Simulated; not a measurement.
**Bilayer T-MgBr2: surface electronic structure**

Aim: the bands that angle-resolved photoemission would see on bilayer T-MgBr2, and the vacuum level.

Calculated with an electronic-structure code; DFT, PBEsol, plane-wave PAW, default files, scalar-relativistic.

This is a report of a sequence of runs, with most program output left out.

## 1. The starting structure

The cell holds 6 atoms: 4 Br and 2 Mg. Its edges and angles: a = 3.810 Å, b = 3.810 Å, c = 24.390 Å, α = 90.0°, β = 90.0°, γ = 120.0°. It derives from MgBr2. How the cell was made: sheets cut from a layered crystal; 2 sheets; fields of 0 to 0.4 V/Å follow. Regions: L1, 1 atom (1 Br); L2, 1 atom (1 Mg); L3, 1 atom (1 Br); rest, 3 atoms (2 Br and 1 Mg). Vacuum lies along c.

## 2. Relaxation

The cut or typed positions aren't at rest, and spectra shift with geometry, so the relaxation comes first. A dispersion term is on, which sets the spacing of the sheets.

File input.yaml:

```yaml
crystal:
  lattice:
    - [3.81, 0.0, 0.0]
    - [-1.905, 3.299556788, 0.0]
    - [0.0, 0.0, 24.39]
  atoms:
    - { symbol: Br, position: [0.333333333, 0.666666667, 0.692496925] }
    - { symbol: Mg, position: [0.0, 0.0, 0.628331283] }
    - { symbol: Br, position: [0.666666667, 0.333333333, 0.564165642] }
    - { symbol: Br, position: [0.333333333, 0.666666667, 0.435834358] }
    - { symbol: Mg, position: [0.0, 0.0, 0.371668717] }
    - { symbol: Br, position: [0.666666667, 0.333333333, 0.307503075] }
kpoints:
  mp_grid: { grid: [6, 6, 1] }
scf:
  occupations: { method: fermi_dirac, width: 0.02 }
  n_extra_bands: 8
hamiltonian:
  xc: pbesol
  pseudopotentials: { kind: paw }
  dispersion: d3bj
output:
  forces: true
  write_potential: true
  volumetric_format: []
relax:
  f_tol: 0.03
  max_steps: 45
```

Run with:

```console
dft run input.yaml --threads 4 --pin off --max-ram 11264MiB --backend cpu --events-out ev --progress --plain --runs-dir out
```

It took 6.1 s on 4 threads of Arm Neoverse V1, shared host; peak memory 0.6 GiB.

Relaxation path:

```
step  energy less that of the first step (eV)  largest force component (eV/Å)
   1                                   0.0000                          0.3808
   2                                  -0.0129                          0.4045
   3                                  -0.0508                          0.0680
   4                                  -0.0556                          0.0171
   5                                  -0.0567                          0.0093
```

The run keeps the 12 symmetry operations that it works with, so distortions that break them were not tested.

The atoms that moved most (Å):

```
atom     dx     dy      dz  length
 Br1  0.000  0.000  -0.182   0.182
 Br6  0.000  0.000   0.182   0.182
 Mg2  0.000  0.000  -0.116   0.116
 Mg5  0.000  0.000   0.116   0.116
 Br4  0.000  0.000   0.045   0.045
 Br3  0.000  0.000  -0.045   0.045
```

The relaxed structure:

```cif
data_structure
_symmetry_space_group_name_H-M 'P 1'
_symmetry_Int_Tables_number 1
_cell_length_a 3.8100
_cell_length_b 3.8100
_cell_length_c 24.3900
_cell_angle_alpha 90.000
_cell_angle_beta 90.000
_cell_angle_gamma 120.000
_cell_volume 306.61
loop_
_atom_site_label
_atom_site_type_symbol
_atom_site_fract_x
_atom_site_fract_y
_atom_site_fract_z
_atom_site_occupancy
Br1 Br 0.33333 0.66667 0.68505 1
Mg2 Mg 0.00000 0.00000 0.62356 1
Br3 Br 0.66667 0.33333 0.56234 1
Br4 Br 0.33333 0.66667 0.43766 1
Mg5 Mg 0.00000 0.00000 0.37644 1
Br6 Br 0.66667 0.33333 0.31495 1
```

Numbers from this step:

| Quantity | Value |
| --- | --- |
| free energy | -14780.1480 eV |
| Fermi energy | 0.1110 eV |
| symmetry operations | 12 |
| gap on the k-mesh | 4.643 eV |
| ionisation potential, upper face | 7.335 eV |
| upper vacuum level less the lowest empty level (Kohn–Sham affinity) | 2.692 eV |
| ionisation potential, lower face | 7.335 eV |

The relaxation ends 9.5 meV an atom lower, with a largest force component of 0.0093 eV/Å.

## 3. Bands by layer

This is the main run. States are solved along the surface zone's path and weighed by where they lie along the normal, since photoemission sees the top layers.

File input.yaml:

```yaml
crystal:
  lattice:
    - [3.8099999998, 0.0, 0.0]
    - [-1.9049999999, 3.2995567882, 0.0]
    - [0.0, 0.0, 24.39]
  atoms:
    - { symbol: Br, position: [0.3333333333, 0.6666666667, 0.6850466618] }
    - { symbol: Mg, position: [0.0, 0.0, 0.6235589675] }
    - { symbol: Br, position: [0.6666666667, 0.3333333333, 0.5623396993] }
    - { symbol: Br, position: [0.3333333333, 0.6666666667, 0.4376603007] }
    - { symbol: Mg, position: [0.0, 0.0, 0.3764410325] }
    - { symbol: Br, position: [0.6666666667, 0.3333333333, 0.3149533382] }
kpoints:
  mp_grid: { grid: [12, 12, 1] }
scf:
  occupations: { method: fermi_dirac, width: 0.02 }
  n_extra_bands: 10
hamiltonian:
  xc: pbesol
  pseudopotentials: { kind: paw }
output:
  forces: true
  write_potential: true
  volumetric_format: []
  dos:
    projected: true
    de: 0.05
    e_range: [-30, 12]
    method: { smearing: { sigma: 0.12, scheme: gaussian } }
  eigenstates:
    kpoints:
      - [0.33333333, 0.33333333, 0.0]
      - [0.31666667, 0.31666667, 0.0]
      - [0.3, 0.3, 0.0]
      - [0.28333333, 0.28333333, 0.0]
      - [0.26666667, 0.26666667, 0.0]
      - [0.25, 0.25, 0.0]
      # [... 40 more points ...]
      - [0.36666667, 0.26666667, 0.0]
      - [0.35, 0.3, 0.0]
    e_range: [-8.0, 6.0]
    unfold:
      supercell_matrix: [[1, 0, 0], [0, 1, 0], [0, 0, 1]]
      layers:
        axis: 3
        edges: [0.150951, 0.407051, 0.407902, 0.592098, 0.592949, 0.849048]
```

Run time: 11 s. Hardware: 4 threads; peak memory 0.72 GiB; 44 s of CPU time.

Numbers from this step:

```yaml
free_energy: -14779.0027 eV
fermi_energy: 0.1263 eV
gap_on_the_k_mesh: 4.644 eV
zero_of_energy: valence-band maximum
share_of_occupied_states_in_no_projected_shell: 0.0117 of the occupied states in the window
ionisation_potential_upper_face: 7.336 eV
ionisation_potential_lower_face: 7.336 eV
```

A(k,E), total over k along the path and E. Zero: valence-band maximum.

Ten even steps from '0' (0.05 eV⁻¹) to '9' (7.54 eV⁻¹), each cell a mean:
```
111223455332222332112223333111
111122222321112333322222221111
111111122123222223322111112211
000000001222222210012222221000
000000000011111000000000000000
000000000000100000000000000000
000000000000000000000000000000
000000000000000000000000000000
000000000000000000000000000000
000000000000000000000000000000
000000000000000000000000000000
000000000000000000000000000000
000001112345654332111000000000
333334567899999866665555543333
333455545543334555555556554433
234433343210001133333333444432
544433321000000012321111112445
654443322211111222333322233356
222221111111111111112333333322
000000000000000000000011100000
000000000000000000000000000000
000000000000000000000000000000
```
Columns: k along the path (Å⁻¹) from 0 to 2.60; rows upwards: E (eV) from -5.35 to 7.56.

A(k,E), top over k along the path and E. Zero: valence-band maximum.

Values in eV⁻¹, 12 rows by 16 columns, each cell a mean:
```
0.40 0.47 0.67 0.95 0.96 0.66 0.50 0.55 0.82 0.73 0.65 0.72 0.78 0.79 0.45 0.39
0.36 0.41 0.38 0.39 0.54 0.58 0.53 0.58 0.57 0.60 0.63 0.57 0.49 0.53 0.51 0.37
0.04 0.04 0.04 0.04 0.08 0.31 0.48 0.41 0.17 0.07 0.10 0.22 0.32 0.15 0.05 0.04
0.02 0.02 0.02 0.02 0.03 0.04 0.07 0.06 0.03 0.03 0.03 0.03 0.04 0.03 0.02 0.02
0.02 0.02 0.02 0.02 0.03 0.03 0.04 0.03 0.03 0.03 0.02 0.02 0.03 0.02 0.02 0.02
0.03 0.03 0.03 0.04 0.05 0.06 0.07 0.06 0.05 0.04 0.04 0.04 0.04 0.03 0.03 0.03
0.09 0.09 0.12 0.17 0.26 0.42 0.58 0.50 0.34 0.23 0.16 0.13 0.11 0.10 0.09 0.08
0.84 0.82 0.99 1.20 1.40 1.70 1.66 1.70 1.57 1.30 1.19 1.16 1.15 1.04 0.89 0.85
0.77 0.97 0.96 0.93 0.79 0.34 0.21 0.25 0.55 0.84 0.77 0.77 0.78 0.90 0.95 0.77
1.23 1.02 0.87 0.68 0.51 0.45 0.42 0.43 0.48 0.61 0.80 0.67 0.58 0.62 0.86 1.22
0.19 0.21 0.16 0.11 0.11 0.15 0.18 0.17 0.13 0.11 0.18 0.37 0.46 0.44 0.32 0.19
0.04 0.03 0.03 0.03 0.02 0.02 0.02 0.02 0.02 0.03 0.03 0.04 0.04 0.04 0.04 0.04
```
Columns: k along the path (Å⁻¹) from 0 to 2.60; rows upwards: E (eV) from -5.35 to 7.56.

A(k,E), middle over k along the path and E. Zero: valence-band maximum.

Ten even steps from '_' (0.02 eV⁻¹) to '@' (3.33 eV⁻¹), each cell a mean:
```
____......::::::::..____________....__............::::..____
__................::..______..::::::::::::::::::::::..______
....................::::::::::....::::::....................
__________________................____....::::..::..________
____________________..........______________________________
____________________________________________________________
____________________________________________________________
____________________________________________________________
____________________________________________________________
____________________________________________________________
____________________________________________________________
____________________________________________________________
__________......::--==++++++==--::::......__________________
----------==++**##%%@@@@@@@@@@%%**++++++++++++======--------
--------==++======++==--::--==++++++++======++++====--------
::----------------::..________..--::::::::--------====----::
======--------::..______________..::::::......__....::======
++++==--==--::::..................::::----::::::::::::--==++
::::::::::....__..................__....::--------------::::
____________________________________________......__________
____________________________________________________________
____________________________________________________________
```
Columns: k along the path (Å⁻¹) from 0 to 2.60; rows upwards: E (eV) from -5.35 to 7.56.

Peaks of A(k,E) at the labelled points: for each region the eleven nearest the zero at most, each over 6 % of that point's highest, and the highest may be left out; weight and spread sum the levels within three half widths or 0.3 eV, so near peaks share levels. Peaks of the spectral function, the first 40 of 63 rows:

```
point  weight on  E (eV)  A (1/eV)  weight near the peak  rms spread of levels (eV)
    K      total   -2.63     5.302                     6                      0.271
    K      total   -2.41     5.147                     6                      0.311
    K      total   -1.93     3.412                     4                      0.278
    K      total   -0.89     4.072                     4                      0.206
    K      total   -0.51     3.962                     4                      0.206
    K      total    6.13     1.839                     2                      0.275
    K      total    6.67     1.891                     2                      0.275
    K        top   -2.39     1.654                  1.84                      0.314
    K        top   -1.95     1.026                  1.28                      0.269
    K        top   -0.89     1.313                  1.22                      0.205
    K        top   -0.51     1.136                  1.22                      0.205
    K        top    6.13     0.633                 0.721                      0.274
    K        top    6.67     0.707                 0.721                      0.274
    K     middle   -2.63     2.323                 2.403                      0.259
    K     middle   -1.79     1.376                 1.428                      0.281
    K     middle   -0.87     1.433                 1.541                      0.204
    K     middle   -0.49     1.676                 1.541                      0.204
    K     middle    6.13     0.564                 0.551                      0.272
    K     middle    6.67      0.47                 0.551                      0.272
    Γ      total   -3.27     1.873                     2                      0.261
    Γ      total   -2.75     1.908                     2                      0.261
    Γ      total   -0.33      8.66                    10                      0.271
    Γ      total   -0.07     9.611                     9                      0.172
    Γ      total    4.65     1.865                     1                          0
    Γ      total    5.27      2.05                     1                          0
    Γ      total    5.95     3.455                     2                      0.001
    Γ      total    7.17     2.821                     2                      0.092
    Γ        top   -3.25     0.572                 0.681                      0.258
    Γ        top   -2.75     0.706                 0.681                      0.258
    Γ        top   -0.87     0.883                 1.323                      0.237
    Γ        top   -0.07     2.822                 2.492                      0.165
    Γ        top    4.65     0.577                 0.305                          0
    Γ        top    5.27     0.753                 0.392                          0
    Γ        top    5.95     0.943                 0.535                      0.001
    Γ        top    7.21      0.87                 0.618                      0.091
    Γ     middle   -3.27      0.72                 0.629                       0.25
    Γ     middle   -2.77      0.49                 0.629                       0.25
    Γ     middle   -0.35     3.995                 4.305                      0.251
    Γ     middle   -0.07     3.932                 3.983                      0.179
    Γ     middle    4.65     0.687                 0.384                          0
```

The DOS has structure finer than the step of the table below, so its rows give means over 1 eV, whole bins alone (the curve runs from -15.6 to 8.42 eV). Peaks (eV: height): total -13.0: 17.8, -3.1: 7.39, -0.5: 16.0, 7.6: 7.75; Br 4p -2.8: 6.47, -0.5: 15.8; Br 4s -13.0: 17.5; Mg 3s -13.5: 0.659, -3.2: 1.19, 5.6: 1.46, 6.1: 2.69; Mg 3p* 6.7: 3.95, 7.6: 7.31.

* holds the states left over by the projection beside any projected weight of its own. The DOS by E, zero at the valence-band maximum; means over each step; values in states/eV/cell:

```
E (eV)    total    Br 4p    Br 4s    Mg 3s   Mg 3p*
   -15        0        0        0        0        0
   -14    0.777  0.00526    0.604    0.167   1.3e-5
   -13     7.22   0.0406     6.93    0.244   1.7e-4
   -12   4.7e-5        0   4.7e-5        0        0
   -11        0        0        0        0        0
   -10        0        0        0        0        0
    -9        0        0        0        0        0
    -8        0        0        0        0        0
    -7        0        0        0        0        0
    -6        0        0        0        0        0
    -5        0        0        0        0        0
    -4    0.181    0.143  0.00216   0.0350  0.00114
    -3     5.86     4.95    0.164    0.674   0.0738
    -2     4.10     3.94   0.0151   0.0433    0.103
    -1     8.83     8.64   0.0178   0.0297    0.149
     0     5.03     4.97  0.00516  0.00460   0.0474
     1        0        0        0        0        0
     2        0        0        0        0        0
     3        0        0        0        0        0
     4  0.00125   1.7e-4   2.7e-4   7.3e-4   8.4e-5
     5    0.375   0.0635   0.0397    0.208   0.0644
     6     3.62    0.643    0.158     1.74     1.08
     7     4.07    0.148   0.0246    0.301     3.60
```

Sums over each group's atoms; a table of it gives point samples, which can step over narrow peaks. DOS of the group against E, zero at the valence-band maximum; 7 of 8 lines; values in states/eV:

```
E (eV)  other layers: Br 4p  layer 1: Br 4p  layer 3: Br 4p  other layers: Br 4s  layer 1: Br 4s  layer 3: Br 4s  layer 2: Mg 3s
   -14               1.6e-4          1.1e-4          5.2e-5               0.0345          0.0117          0.0227          0.0121
   -12                    0               0               0                    0               0               0               0
   -10                    0               0               0                    0               0               0               0
    -8                    0               0               0                    0               0               0               0
    -6                    0               0               0                    0               0               0               0
    -4               1.7e-5          7.8e-6          9.3e-6                    0               0               0          4.2e-6
    -2                 1.61           0.801           0.813              0.00656         0.00217         0.00440          0.0229
     0                 1.59           0.743           0.850              0.00182          2.9e-4         0.00153          1.0e-3
     2                    0               0               0                    0               0               0               0
     4                    0               0               0                    0               0               0               0
     6                0.385           0.194           0.191               0.0978          0.0495          0.0483            1.04
     8               0.0626          0.0301          0.0325              0.00535         0.00282         0.00253          0.0561
```

This run's widths, added to any smearing of the DOS itself: Gaussian 0.35 eV, Lorentzian 0.1 eV plus 0.05 an eV of depth. Intensity against binding energy, zero at the valence-band maximum; values in % of the maximum within 13 eV:

```
binding energy (eV)  21.2 eV  100 eV  900 eV  1486.7 eV  8047.8 eV
               -1.0     1.28    1.40    1.34       1.35      0.881
               -0.5     3.28    3.40    3.35       3.35       2.10
                0.0     35.4    35.1    35.5       35.5       21.5
                0.5     99.1    99.1    99.1       99.1       59.9
                1.0     69.7    71.5    69.5       69.4       42.0
                1.5     53.2    54.3    53.4       53.4       32.5
                2.0     32.8    34.0    33.2       33.2       20.4
                2.5     36.9    39.7    38.1       38.2       24.1
                3.0     42.7    50.7    45.9       46.1       30.2
                3.5     17.4    21.0    18.9       18.9       12.2
                4.0     3.12    3.86    3.44       3.47       2.35
                4.5     1.27    1.69    1.47       1.50       1.11
                5.0    0.747    1.12   0.938      0.962      0.790
                5.5    0.505   0.881   0.704      0.731      0.667
                6.0    0.369   0.773   0.586      0.617      0.624
                6.5    0.283   0.734   0.528      0.563      0.627
                7.0    0.225   0.741   0.507      0.548      0.664
                7.5    0.183   0.788   0.515      0.563      0.733
                8.0    0.153   0.874   0.550      0.608      0.839
                8.5    0.129    1.01   0.615      0.686      0.992
                9.0    0.111    1.21   0.720      0.810       1.22
                9.5   0.0964    1.52   0.885       1.00       1.54
               10.0   0.0845    2.00    1.15       1.30       2.05
               10.5   0.0747    2.80    1.58       1.80       2.89
               11.0   0.0666    4.24    2.38       2.72       4.40
               11.5        -    7.26    4.04       4.63       7.55
               12.0        -    15.2    8.44       9.68       15.9
               12.5        -    44.1    24.3       27.9       45.9
               13.0        -    97.5    54.0       62.0        102
               13.5        -    65.8    36.7       42.0       69.0
               14.0        -    25.2    14.0       16.1       26.3
               14.5        -    10.3    5.72       6.56       10.7
               15.0        -    5.42    3.02       3.46       5.65
               15.5        -    3.35    1.87       2.15       3.49
```

Maxima picked by a test of local sharpness, so broad peaks and shoulders can be missing; peaks within 0.45 eV of a curve's cut are left out. Valence peaks, by row:

```
photon energy (eV)  binding energy (eV)  height (% of the maximum within 13 eV)  main shell  its share (%)
              21.2                2.851                                   44.88       Br 4p          99.57
              21.2               0.5008                                     100       Br 4p          99.98
               100                13.05                                   99.49       Br 4s          98.31
               100                2.901                                   52.17       Br 4p          83.61
               100               0.5008                                     100       Br 4p          98.95
               900                13.05                                   55.14       Br 4s          98.78
               900                2.851                                   47.79       Br 4p          93.42
               900               0.5008                                     100       Br 4p          99.71
              1487                13.05                                   63.31       Br 4s             99
              1487                2.851                                   47.98       Br 4p          93.07
              1487               0.5008                                     100       Br 4p           99.7
              8048                13.05                                   104.2       Br 4s          99.63
              8048                2.901                                   31.35       Br 4p          85.27
              8048               0.5008                                   60.43       Br 4p          99.28
```

[end of part 1 of 2]

[Logs are printed without paths, hosts, clocks, repeated set-up lines and the standing remarks that a program may print on its own settings, such as how far it seeks lower states.]

[Hosts, paths, dates, database ids (printed as entryN), source tags and the programs' standing remarks are cut or masked in the printed files.]

[Maps of the electrostatic potential energy from the program leave out the sawtooth potential of an applied field or a dipole correction, so their vacuum need not be flat; work functions include it.]
